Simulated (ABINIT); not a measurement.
# Quasiparticle gap of PbI2 (P-3m1) in ABINIT

Wanted: ground state, empty states, screening and self-energy for PbI2 (P-3m1).

Method: PBE and many-body steps on it, plane waves, in ABINIT 10.8.3.

### Step 1. The structure

The structure is trigonal, space group P-3m1 (No. 164). The conventional cell has a = 4.555 Å, b = 4.555 Å, c = 6.977 Å, α = 90.00°, β = 90.00°, γ = 120.00°. Nearest to Pb lie 6 I at 3.21 Å. Nearest to I lie 3 Pb at 3.21 Å. Farther neighbours and most contacts between anions are not listed.

Coordinates:

```cif
data_structure
_symmetry_space_group_name_H-M 'P-3m1'
_symmetry_Int_Tables_number 164
_cell_length_a 4.5550
_cell_length_b 4.5550
_cell_length_c 6.9770
_cell_angle_alpha 90.000
_cell_angle_beta 90.000
_cell_angle_gamma 120.000
_cell_volume 125.36
loop_
_atom_site_label
_atom_site_type_symbol
_atom_site_symmetry_multiplicity
_atom_site_Wyckoff_symbol
_atom_site_fract_x
_atom_site_fract_y
_atom_site_fract_z
_atom_site_occupancy
Pb1 Pb 1 a 0.00000 0.00000 0.00000 1
I1 I 2 d 0.33333 0.66667 0.26500 1
```

The cell and positions come from the Crystallography Open Database and are kept as given unless a step says otherwise. Spin-orbit coupling is left out unless a step names it.

### Step 2. Ground state

This step: ABINIT 10.8.3; DFT, PBE, plane waves, norm-conserving pseudopotentials.

The ground-state density comes first.

run.abi reads:

```
acell 3*1.0 Angstrom
rprim 
  4.554999999978 0.000000000005 0.000000000000
  -2.277499999993 3.944745714217 0.000000000000
  0.000000000000 0.000000000000 6.977000000000
ntypat 2
znucl 82 53
natom 3
typat 1 2 2
xred 
  0.000000000000 0.000000000000 0.000000000000
  0.333333333333 0.666666666667 0.265000000000
  0.666666666667 0.333333333333 0.735000000000
pp_dirpath "pseudos"
pseudos "Pb.upf, I.upf"
ecut 31
ngkpt 6 6 4
nshiftk 1
shiftk 0 0 0
kptopt 1
chksymbreak 0
nband 19
occopt 1
tolvrs 1e-10
nstep 60
prtwf 0
optforces 0
optstress 0
indata_prefix "in"
outdata_prefix "out"
tmpdata_prefix "tmp"
```

Launch:

```bash
> OMP_NUM_THREADS=1 mpirun -n 4 abinit run.abi > log
```

Numbers of over 12 decimals in the logs are rounded to 6 here.

The program printed:

```text
.Version 10.8.3 of ABINIT. v10.8.2 released Aug 2026.

 Symmetries : space group P-3 m 1 (#164); Bravais hP (primitive hexag.)
================================================================================
 Values of the parameters that define the memory need of the present run
     intxc =       0    ionmov =       0      iscf =       7    lmnmax =       6
     lnmax =       6     mgfft =      72  mpssoang =       3    mqgrid =    3305
     natom =       3  nloc_mem =       1    nspden =       1   nspinor =       1
    nsppol =       1      nsym =      12    n1xccc =    2501    ntypat =       2
    occopt =       1   xclevel =       2
-    mband =          19        mffmem =           1         mkmem =           6
       mpw =        7008          nfft =      145800          nkpt =          24
================================================================================
  Rough estimation (10% accuracy) of disk space for files :
================================================================================

--------------------------------------------------------------------------------
------------- Echo of variables that govern the present computation ------------
--------------------------------------------------------------------------------
 -outvars: echo values of preprocessed input variables --------
            acell      1.8897261259E+00  1.8897261259E+00  1.8897261259E+00 Bohr

      chksymbreak           0
             ecut      3.10000000E+01 Hartree
-          fftalg         312

              ixc     -101130
              kpt      0.00000000E+00  0.00000000E+00  0.00000000E+00
                       1.66666667E-01  0.00000000E+00  0.00000000E+00
                       3.33333333E-01  0.00000000E+00  0.00000000E+00
                       5.00000000E-01  0.00000000E+00  0.00000000E+00
                       1.66666667E-01  1.66666667E-01  0.00000000E+00
                       3.33333333E-01  1.66666667E-01  0.00000000E+00
                       3.33333333E-01  3.33333333E-01  0.00000000E+00
                       0.00000000E+00  0.00000000E+00  2.50000000E-01
                       1.66666667E-01  0.00000000E+00  2.50000000E-01
   [... 13 further rows ...]
                       3.33333333E-01  1.66666667E-01  5.00000000E-01
                       3.33333333E-01  3.33333333E-01  5.00000000E-01
         kptrlatt        6    0    0      0    6    0      0    0    4
          kptrlen      5.16462150E+01
P           mkmem           6
            natom           3
            nband          19
            ngfft          45      45      72
             nkpt          24
            nstep          60
             nsym          12
           ntypat           2
              occ      2.000000  2.000000  2.000000  2.000000  2.000000  2.000000
                       2.000000  2.000000  2.000000  2.000000  2.000000  2.000000
                       2.000000  2.000000  0.000000  0.000000  0.000000  0.000000
                       0.000000
        optforces           0
        optstress           0
            prtwf           0
            rprim      4.5550000000E+00  5.0000000000E-12  0.0000000000E+00
[...]
spgroup         164

           tolvrs      1.00000000E-10

             xred      0.0000000000E+00  0.0000000000E+00  0.0000000000E+00
[...]
znucl       82.00000   53.00000

================================================================================

 chkinp: Checking input parameters for consistency.

================================================================================
== DATASET  1 ==================================================================
-   mpi_nproc: 4, omp_nthreads: 1 (-1 if OMP is not activated)

--- !DatasetInfo
iteration_state: {dtset: 1, }
dimensions: {natom: 3, nkpt: 24, mband: 19, nsppol: 1, nspinor: 1, nspden: 1, mpw: 7008, }
cutoff_energies: {ecut:  31.0, pawecutdg:  -1.0, }
electrons: {nelect:   2.80000000E+01, charge:   0.00000000E+00, occopt:   1.00000000E+00, tsmear:   1.00000000E-02, }

 Real(R)+Recip(G) space primitive vectors, cartesian coordinates (Bohr,Bohr^-1):
 R(1)=  8.6077025  0.0000000  0.0000000  G(1)=  0.1161750  0.0670737  0.0000000
 R(2)= -4.3038513  7.4544890  0.0000000  G(2)=  0.0000000  0.1341474  0.0000000
 R(3)=  0.0000000  0.0000000 13.1846192  G(3)=  0.0000000  0.0000000  0.0758460
 Unit cell volume ucvol=  8.4600459E+02 bohr^3
 Angles (23,13,12)=  9.00000000E+01  9.00000000E+01  1.20000000E+02 degrees

 getcut: wavevector=  0.0000  0.0000  0.0000  ngfft=  45  45  72
         ecut(hartree)=     31.000   => boxcut(ratio)=   2.03948

--- Pseudopotential description ------------------------------------------------
- Pb Generated using ONCVPSP code by D. R. Hamann
- 82.00000  14.00000  171031                  znucl, zion, pspdat
12 -101130 2 -1 1678                          pspcod,pspxc,lmax,lloc,mmax
     nproj     2     2     2
  pspatm : epsatm=   44.51699805
         --- l  ekb(1:nproj) -->
[...]
pspatm: atomic psp has been read  and splines computed

- I Generated using ONCVPSP code by D. R. Hamann
- 53.00000   7.00000  171031                  znucl, zion, pspdat
12 -101130 2 -1 1196                          pspcod,pspxc,lmax,lloc,mmax
     nproj     2     2     2
  pspatm : epsatm=   19.17056757
         --- l  ekb(1:nproj) -->
[...]
pspatm: atomic psp has been read  and splines computed

   2.32002773E+03                                ecore*ucvol(ha*bohr**3)
--------------------------------------------------------------------------------

_setup2: Arith. and geom. avg. npw (full set) are    6974.174    6974.166

================================================================================

--- !BeginCycle
iteration_state: {dtset: 1, }
solver: {iscf: 7, nstep: 60, nline: 4, wfoptalg: 0, }
tolerances: {tolvrs: 1.00E-10, }

     iter   Etot(hartree)      deltaE(h)  residm     vres2
 ETOT  1  -95.891809731064    -9.589E+01 2.700E-01 2.838E+02
 ETOT  2  -96.326959030983    -4.351E-01 8.572E-03 2.323E+01
 ETOT  3  -96.328801956605    -1.843E-03 1.603E-03 8.575E-01
 ETOT  4  -96.328839887742    -3.793E-05 1.198E-03 9.713E-02
 ETOT  5  -96.328842514847    -2.627E-06 1.144E-03 2.811E-02
 ETOT  6  -96.328843582080    -1.067E-06 4.146E-04 2.216E-03
 ETOT  7  -96.328843651806    -6.973E-08 3.492E-04 3.387E-04
 ETOT  8  -96.328843665815    -1.401E-08 9.308E-05 1.017E-05
 ETOT  9  -96.328843666157    -3.420E-10 7.106E-05 2.018E-07
 ETOT 10  -96.328843666162    -5.315E-12 2.113E-05 3.141E-09
 ETOT 11  -96.328843666161     1.279E-12 2.466E-05 1.271E-10
 ETOT 12  -96.328843666163    -2.558E-12 7.373E-06 1.214E-11

 At SCF step   12       vres2   =  1.21E-11 < tolvrs=  1.00E-10 =>converged.

--- !ResultsGS
iteration_state: {dtset: 1, }
comment   : Summary of ground state results
lattice_vectors:
- [  8.6077025,   0.0000000,   0.0000000, ]
- [ -4.3038513,   7.4544890,   0.0000000, ]
- [  0.0000000,   0.0000000,  13.1846192, ]
lattice_lengths: [   8.60770,    8.60770,   13.18462, ]
lattice_angles: [ 90.000,  90.000, 120.000, ] # degrees, (23, 13, 12)
lattice_volume:   8.4600459E+02
convergence: {deltae: -2.558E-12, res2:  1.214E-11, residm:  7.373E-06, diffor:  0.000E+00, }
etotal    :  -9.63288437E+01
entropy   :   0.00000000E+00
fermie    :   4.77435820E-02
cartesian_stress_tensor: null
pressure_GPa: null
xred      :
- [  0.0000E+00,   0.0000E+00,   0.0000E+00, Pb]
- [  3.3333E-01,   6.6667E-01,   2.6500E-01,  I]
- [  6.6667E-01,   3.3333E-01,   7.3500E-01,  I]
cartesian_forces: null
force_length_stats: {min: null, max: null, mean: null, }

 Integrated electronic density in atomic spheres:
 ------------------------------------------------
 Atom  Sphere_radius  Integrated_density
[...]
3        2.00000          2.86286214
================================================================================

 ----iterations are completed or convergence reached----

 Mean square residual over all n,k,spin=   47.916E-09; max=  73.726E-07
 reduced coordinates (array xred) for    3 atoms
       0.000000000000      0.000000000000      0.000000000000
       0.333333333333      0.666666666667      0.265000000000
       0.666666666667      0.333333333333      0.735000000000
 rms dE/dt=  0.0000E+00; max dE/dt=  0.0000E+00; dE/dt below (all hartree)
    1       0.000000000000      0.000000000000      0.000000000000
    2       0.000000000000      0.000000000000      0.000000000000
    3       0.000000000000      0.000000000000      0.000000000000

 cartesian coordinates (angstrom) at end:
    1      0.000000     0.000000     0.000000
    2     -2.67e-12     2.629830     1.848905
    3      2.277500     1.314915     5.128095
 length scales=  1.889726125908  1.889726125908  1.889726125908 bohr
              =  1.000000000000  1.000000000000  1.000000000000 angstroms
 prteigrs : about to open file out_EIG
 Fermi (or HOMO) energy (hartree) =   0.04774   Average Vxc (hartree)=  -0.30261
 Eigenvalues (hartree) for nkpt=  24  k points:
 kpt#   1, nband= 19, wtk=  0.00694, kpt=  0.0000  0.0000  0.0000 (reduced coord)
  -0.54378   -0.54378   -0.54329   -0.54300   -0.54300   -0.40160   -0.37406   -0.20577
   0.00512    0.01016    0.01016    0.01342    0.01342    0.02177    0.13826    0.17140
   0.17140    0.28351    0.32387
 prteigrs : prtvol=0 or 1, do not print more k-points.

--- !EnergyTerms
iteration_state     : {dtset: 1, }
comment             : Components of total free energy in Hartree
kinetic             :  4.08791963237351E+01
hartree             :  2.53590847417317E+01
xc                  : -2.79408476911941E+01
Ewald energy        : -5.60272800698136E+01
psp_core            :  2.74233468312854E+00
local_psp           : -7.07477607805263E+01
non_local_psp       : -1.05935708732247E+01
total_energy        : -9.63288436661634E+01
total_energy_eV     : -2.62124137162869E+03
band_energy         : -7.48583576546798E+00

== END DATASET(S) ==============================================================
================================================================================

 -outvars: echo values of variables after computation  --------
           etotal     -9.6328843666E+01
            nband          19
             nkpt          24
          spgroup         164
 [... the other variables as echoed above ...]

 Calculation completed.
```

Elapsed: 41 s, on 4 MPI ranks of Arm Neoverse V1, shared host; peak memory 0.41 GiB.

This step gave:

| Item | Value |
| --- | --- |
| total energy | -2621.2414 eV |
| gap | 2.221 eV |
| k of the valence top | 0, 0, 0.5 |
| k of the conduction bottom | 0, 0, 0.5 |
| least direct gap | 2.221 eV |

The gap is direct, at (0.000, 0.000, 0.500).

(Part 1 of 3 ends here.)

[Paths, hosts, dates, memory and timing lines, banners, echoed tables and standing remarks are left out of the program output.]

[Logs are printed without paths, hosts, clocks, repeated set-up lines and the standing remarks that a program may print on its own settings, such as how far it seeks lower states.]

[Runs of the session that timed out or met a known fault of the program may be left out.]

[Hosts, paths, dates, database ids (printed as entryN), source tags and the programs' standing remarks are cut or masked in the printed files.]

[G0W0 gaps are taken among the corrected bands and points alone; a level outside them can change the order at an edge.]

[Where the unnamed code stands beside ABINIT at settings called matched, ABINIT's density can come from a denser mesh and the files from another edition; pairs whose starting gaps differed by over 0.03 eV were left out, so agreement reads better than it is.]
